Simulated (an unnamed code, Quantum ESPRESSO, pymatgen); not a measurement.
# Sc3CoC4: is the PBEsol cell converged?

A determination of Sc3CoC4 (doi:10.1021/ja068137y, 2007; from the Crystallography Open Database) has the symmetry Immm by its coordinates and, in the standard setting, a = 3.3935 Å, b = 4.3687 Å, c = 11.9851 Å, at 293 K. The entry comes from a compilation or from a paper whose title names another subject. No second independent entry passed a screen for date, conditions and known doubts. An edge of 3.39685 Å at 300 K is reported in arxiv:2102.01607. The paper may order the axes otherwise. The database also has entries of this formula in C2/m, which weren't examined. The calculations give a static lattice, without the thermal and zero-point expansion that the measured cell holds, so a cell somewhat smaller than measured can be the better one. Before PBEsol is judged against this, how far do numerical settings move its result?

Program: the unnamed code. Level of theory: plane-wave DFT, scalar-relativistic, without spin-orbit coupling; levels PBEsol, program as each step says. Results are calculated unless marked as measured.

Most raw output is cut from this account.

## Step 1: Set-up

It takes space group Immm (No. 71, orthorhombic). The conventional cell has a = 3.393 Å, b = 4.369 Å, c = 11.985 Å, α = 90.00°, β = 90.00°, γ = 90.00°. Nearest to Sc lie 8 C at 2.38 Å. Sc has 6 C at 2.36 Å nearest. Nearest to Co lie 4 C at 2.09 Å. Nearest to C lie 1 C at 1.45 Å and 1 Co at 2.09 Å and 5 Sc at 2.36 to 2.38 Å. Farther neighbours are not listed.

## Step 2: PBEsol, the base run

PBEsol is the base level; it sets the cell against which the other runs are read. The cutoff is 420 eV.

input.yaml

```yaml
crystal:
  lattice:
    - [-1.69675, 2.18435, 5.99255]
    - [1.69675, -2.18435, 5.99255]
    - [1.69675, 2.18435, -5.99255]
  atoms:
    - { symbol: Sc, position: [0.5, 0.0, 0.5] }
    - { symbol: Sc, position: [0.811958, 0.811958, 0.0] }
    - { symbol: Sc, position: [0.188042, 0.188042, 0.0] }
    - { symbol: Co, position: [0.0, 0.5, 0.5], spin: 2.0 }
    - { symbol: C, position: [0.4584, 0.6248, 0.8336] }
    - { symbol: C, position: [0.7912, 0.6248, 0.1664] }
    - { symbol: C, position: [0.5416, 0.3752, 0.1664] }
    - { symbol: C, position: [0.2088, 0.3752, 0.8336] }
magnetization:
  spin_polarized: true
kpoints:
  mp_grid: { grid: [12, 12, 12] }
scf:
  occupations: { method: fermi_dirac, width: 0.05 }
hamiltonian:
  xc: pbesol
  pseudopotentials: { kind: paw, paw: { folder: soft_1 }, xc_functional: pbe }
relax:
  f_tol: 0.01
  max_steps: 60
  cell: { stress_tol: 0.02 }
output:
  forces: true
  stress: true
  write_density: true
  write_potential: true
  elf: true
  volumetric_format: npy
```

The run is started by

```bash
> dft run input.yaml --threads 8 --pin off --max-ram 16384MiB --backend cpu --events-out ev --progress --plain --runs-dir out
```

Run time: 3.9 min. Hardware: 8 threads of Arm Neoverse V1, shared host; peak memory 1.7 GiB.

The PAW files were generated with PBE; the program regenerates their frozen core and local potential for this functional.

The steps of the relaxation:

```
step  energy less that of the first step (eV)  largest force component (eV/Å)  pressure (GPa)  volume (Å³)
   1                                   0.0000                          0.2787           -5.81        88.84
   2                                  -0.0611                          0.2354           -0.71        86.54
   3                                  -0.0773                          0.1145            0.52        86.09
   4                                  -0.0784                          0.0490            0.07        86.31
   5                                  -0.0779                          0.1397           -0.30        86.34
   6                                  -0.0788                          0.0093           -0.01        86.31
   7                                  -0.0788                          0.0004            0.00        86.29
  8*                                  -0.0768                          0.0003           -0.04        86.29
   9                                  -0.0768                          0.0003            0.00        86.28
 10*                                  -0.0768                          0.0003            0.00        86.28
```

Relaxation steps marked * repeat the geometry before them on a plane-wave basis chosen anew for their cell, so energy and pressure can jump there. Relaxation step 5 was tried and not accepted.

Forces are held to the 8 operations that the run works with; a distortion that breaks them can't arise in this run.

```
conventional cell, symmetrised  before   after  change
                         a (Å)   3.393   3.403  +0.3 %
                         b (Å)   4.369   4.287  -1.9 %
                         c (Å)  11.985  11.827  -1.3 %
              volume (Å³/atom)   11.11   10.78  -2.9 %
```

The atoms that moved most (Å, as changes of fractional coordinates times the final cell):

```
atom     dx      dy      dz  length
  C6  0.000   0.011  -0.026   0.028
  C7  0.000   0.011   0.026   0.028
  C5  0.000  -0.011  -0.026   0.028
  C8  0.000  -0.011   0.026   0.028
```

The relaxed structure:

```xyz
8
Lattice="-1.7015 2.1437 5.9136 1.7015 -2.1437 5.9136 1.7015 2.1437 -5.9136" Properties=species:S:1:pos:R:3 pbc="T T T"
Sc    0.0000    2.1437    0.0000
Sc    0.0000    0.0000    9.5990
Sc    0.0000    0.0000    2.2281
Co    1.7015    0.0000    0.0000
C     1.7015    1.4188    1.4505
C     0.0000    0.7249    7.3641
C     0.0000    0.7249    4.4630
C     1.7015    1.4188   -1.4505
```

Conventional cell: a = 3.4030 Å (+0.28 %), b = 4.2873 Å (-1.86 %), c = 11.8271 Å (-1.32 %); volume 10.785 Å³ an atom; the starting moments died out.

PBEsol: volume error -2.9 %.

## Step 3: PBEsol, k-mesh 6×6×6

This run takes the base input with another k-mesh, to see whether the cell has converged in Brillouin-zone sampling.

input.yaml, as its differences from that of step 2:

```diff
@@ -17,3 +17,3 @@
 kpoints:
-  mp_grid: { grid: [12, 12, 12] }
+  mp_grid: { grid: [6, 6, 6] }
 scf:
@@ -30,5 +30 @@
   stress: true
-  write_density: true
-  write_potential: true
-  elf: true
-  volumetric_format: npy
```

Elapsed: 36 s, on 8 threads; peak memory 0.71 GiB; 4.5 min of CPU time.

Conventional cell: a = 3.4006 Å (+0.21 %), b = 4.2891 Å (-1.82 %), c = 11.8267 Å (-1.32 %); volume 10.781 Å³ an atom; the starting moments died out.

PBEsol, k-mesh 6×6×6: volume error -2.9 %, against -2.9 % for PBEsol; the edges move by 0.07 % at most.

## Step 4: PBEsol, k-mesh 9×9×9

input.yaml, as its differences from that of step 3:

```diff
@@ -17,3 +17,3 @@
 kpoints:
-  mp_grid: { grid: [6, 6, 6] }
+  mp_grid: { grid: [9, 9, 9] }
 scf:
```

It took 93 s on 8 threads; peak memory 1 GiB; 12 min of CPU time.

Conventional cell: a = 3.4022 Å (+0.26 %), b = 4.2882 Å (-1.84 %), c = 11.8266 Å (-1.32 %); volume 10.784 Å³ an atom; the starting moments died out.

PBEsol, k-mesh 9×9×9: volume error -2.9 %, against -2.9 % for PBEsol; the edges move by 0.02 % at most.

## Step 5: PBEsol, cutoff 600 eV

This run takes the base input with another plane-wave cutoff. Stress converges more slowly with the basis than energy does, so cells feel a low cutoff first.

input.yaml, as its differences from that of step 4:

```diff
@@ -17,3 +17,3 @@
 kpoints:
-  mp_grid: { grid: [9, 9, 9] }
+  mp_grid: { grid: [12, 12, 12] }
 scf:
@@ -30 +30,3 @@
   stress: true
+basis:
+  ecutwfc: 600
```

Run time: 5.1 min. Hardware: 8 threads; peak memory 2.5 GiB.

Conventional cell: a = 3.4030 Å (+0.28 %), b = 4.2875 Å (-1.86 %), c = 11.8266 Å (-1.32 %); volume 10.785 Å³ an atom; the starting moments died out.

PBEsol, cutoff 600 eV: volume error -2.9 %, against -2.9 % for PBEsol; the edges move by 0.00 % at most.

## Step 6: PBEsol, no spin

Spin polarisation is switched off, as a check that the run whose moments died equals one without spin.

input.yaml, the sections that differ from step 5:

```yaml
crystal:
  lattice:
    - [-1.69675, 2.18435, 5.99255]
    - [1.69675, -2.18435, 5.99255]
    - [1.69675, 2.18435, -5.99255]
  atoms:
    - { symbol: Sc, position: [0.5, 0.0, 0.5] }
    - { symbol: Sc, position: [0.811958, 0.811958, 0.0] }
    - { symbol: Sc, position: [0.188042, 0.188042, 0.0] }
    - { symbol: Co, position: [0.0, 0.5, 0.5] }
    - { symbol: C, position: [0.4584, 0.6248, 0.8336] }
    - { symbol: C, position: [0.7912, 0.6248, 0.1664] }
    - { symbol: C, position: [0.5416, 0.3752, 0.1664] }
    - { symbol: C, position: [0.2088, 0.3752, 0.8336] }
scf:
  occupations: { method: fermi_dirac, width: 0.05 }
  max_iter: 80
relax:
  f_tol: 0.01
  max_steps: 30
  cell: { stress_tol: 0.02 }
# kpoints, hamiltonian, output: as in step 5
# magnetization: removed
# basis: removed
```

Elapsed: 74 s, on 8 threads; peak memory 1.1 GiB.

Conventional cell: a = 3.4030 Å (+0.28 %), b = 4.2875 Å (-1.86 %), c = 11.8268 Å (-1.32 %); volume 10.785 Å³ an atom.

PBEsol, no spin: volume error -2.9 %, against -2.9 % for PBEsol; the edges move by 0.00 % at most, and both runs are without moments.

## Step 7: Side by side

```
                  run  Δa (%)  Δb (%)  Δc (%)  ΔV (%)  largest atom shift from the start (Å)  wall time
               PBEsol   +0.28   -1.86   -1.32    -2.9                                  0.028    3.9 min
 PBEsol, k-mesh 6×6×6   +0.21   -1.82   -1.32    -2.9                                  0.029       36 s
 PBEsol, k-mesh 9×9×9   +0.26   -1.84   -1.32    -2.9                                  0.028       93 s
PBEsol, cutoff 600 eV   +0.28   -1.86   -1.32    -2.9                                  0.028    5.1 min
      PBEsol, no spin   +0.28   -1.86   -1.32    -2.9                                  0.028       74 s
```

Shifts are changes of fractional coordinates times the final cell. The unnamed code times are on 8 threads of Arm Neoverse V1, shared host.

## Step 8: Summary of results

- measured volume: 11.105 Å³ an atom
- PBEsol, base settings: 10.785 Å³ an atom (-2.9 %)
- range over the runs of the table: -2.9 to -2.9 %

In words: Among the runs of the table, settings move the PBEsol volume by 0.0 points at most (PBEsol, k-mesh 6×6×6) and single edges by 0.07 %, against a volume error of -2.9 % in the base run. A higher cutoff moves no edge by more than 0.01 %; the mesh wasn't tightened in the runs shown. Thermal and zero-point motion add to the measured volume, from a few tenths of a percent in stiff or open networks to a few percent in soft salts, soft metals and crystals of the lightest elements. A static lattice lacks it, so the fair target lies below the measured volume, by an amount that wasn't calculated. The series held 15 more runs that this account leaves out, of which 6 used unsound settings on purpose and 3 others didn't finish. Their results may lie outside the ranges given here.

[Logs are printed without paths, hosts, clocks, repeated set-up lines and the standing remarks that a program may print on its own settings, such as how far it seeks lower states.]

[Hosts, paths, dates, database ids (printed as entryN), source tags and the programs' standing remarks are cut or masked in the printed files.]

[Quantum ESPRESSO's closing line is left out.]

[This study's Quantum ESPRESSO runs used version 7.5.]
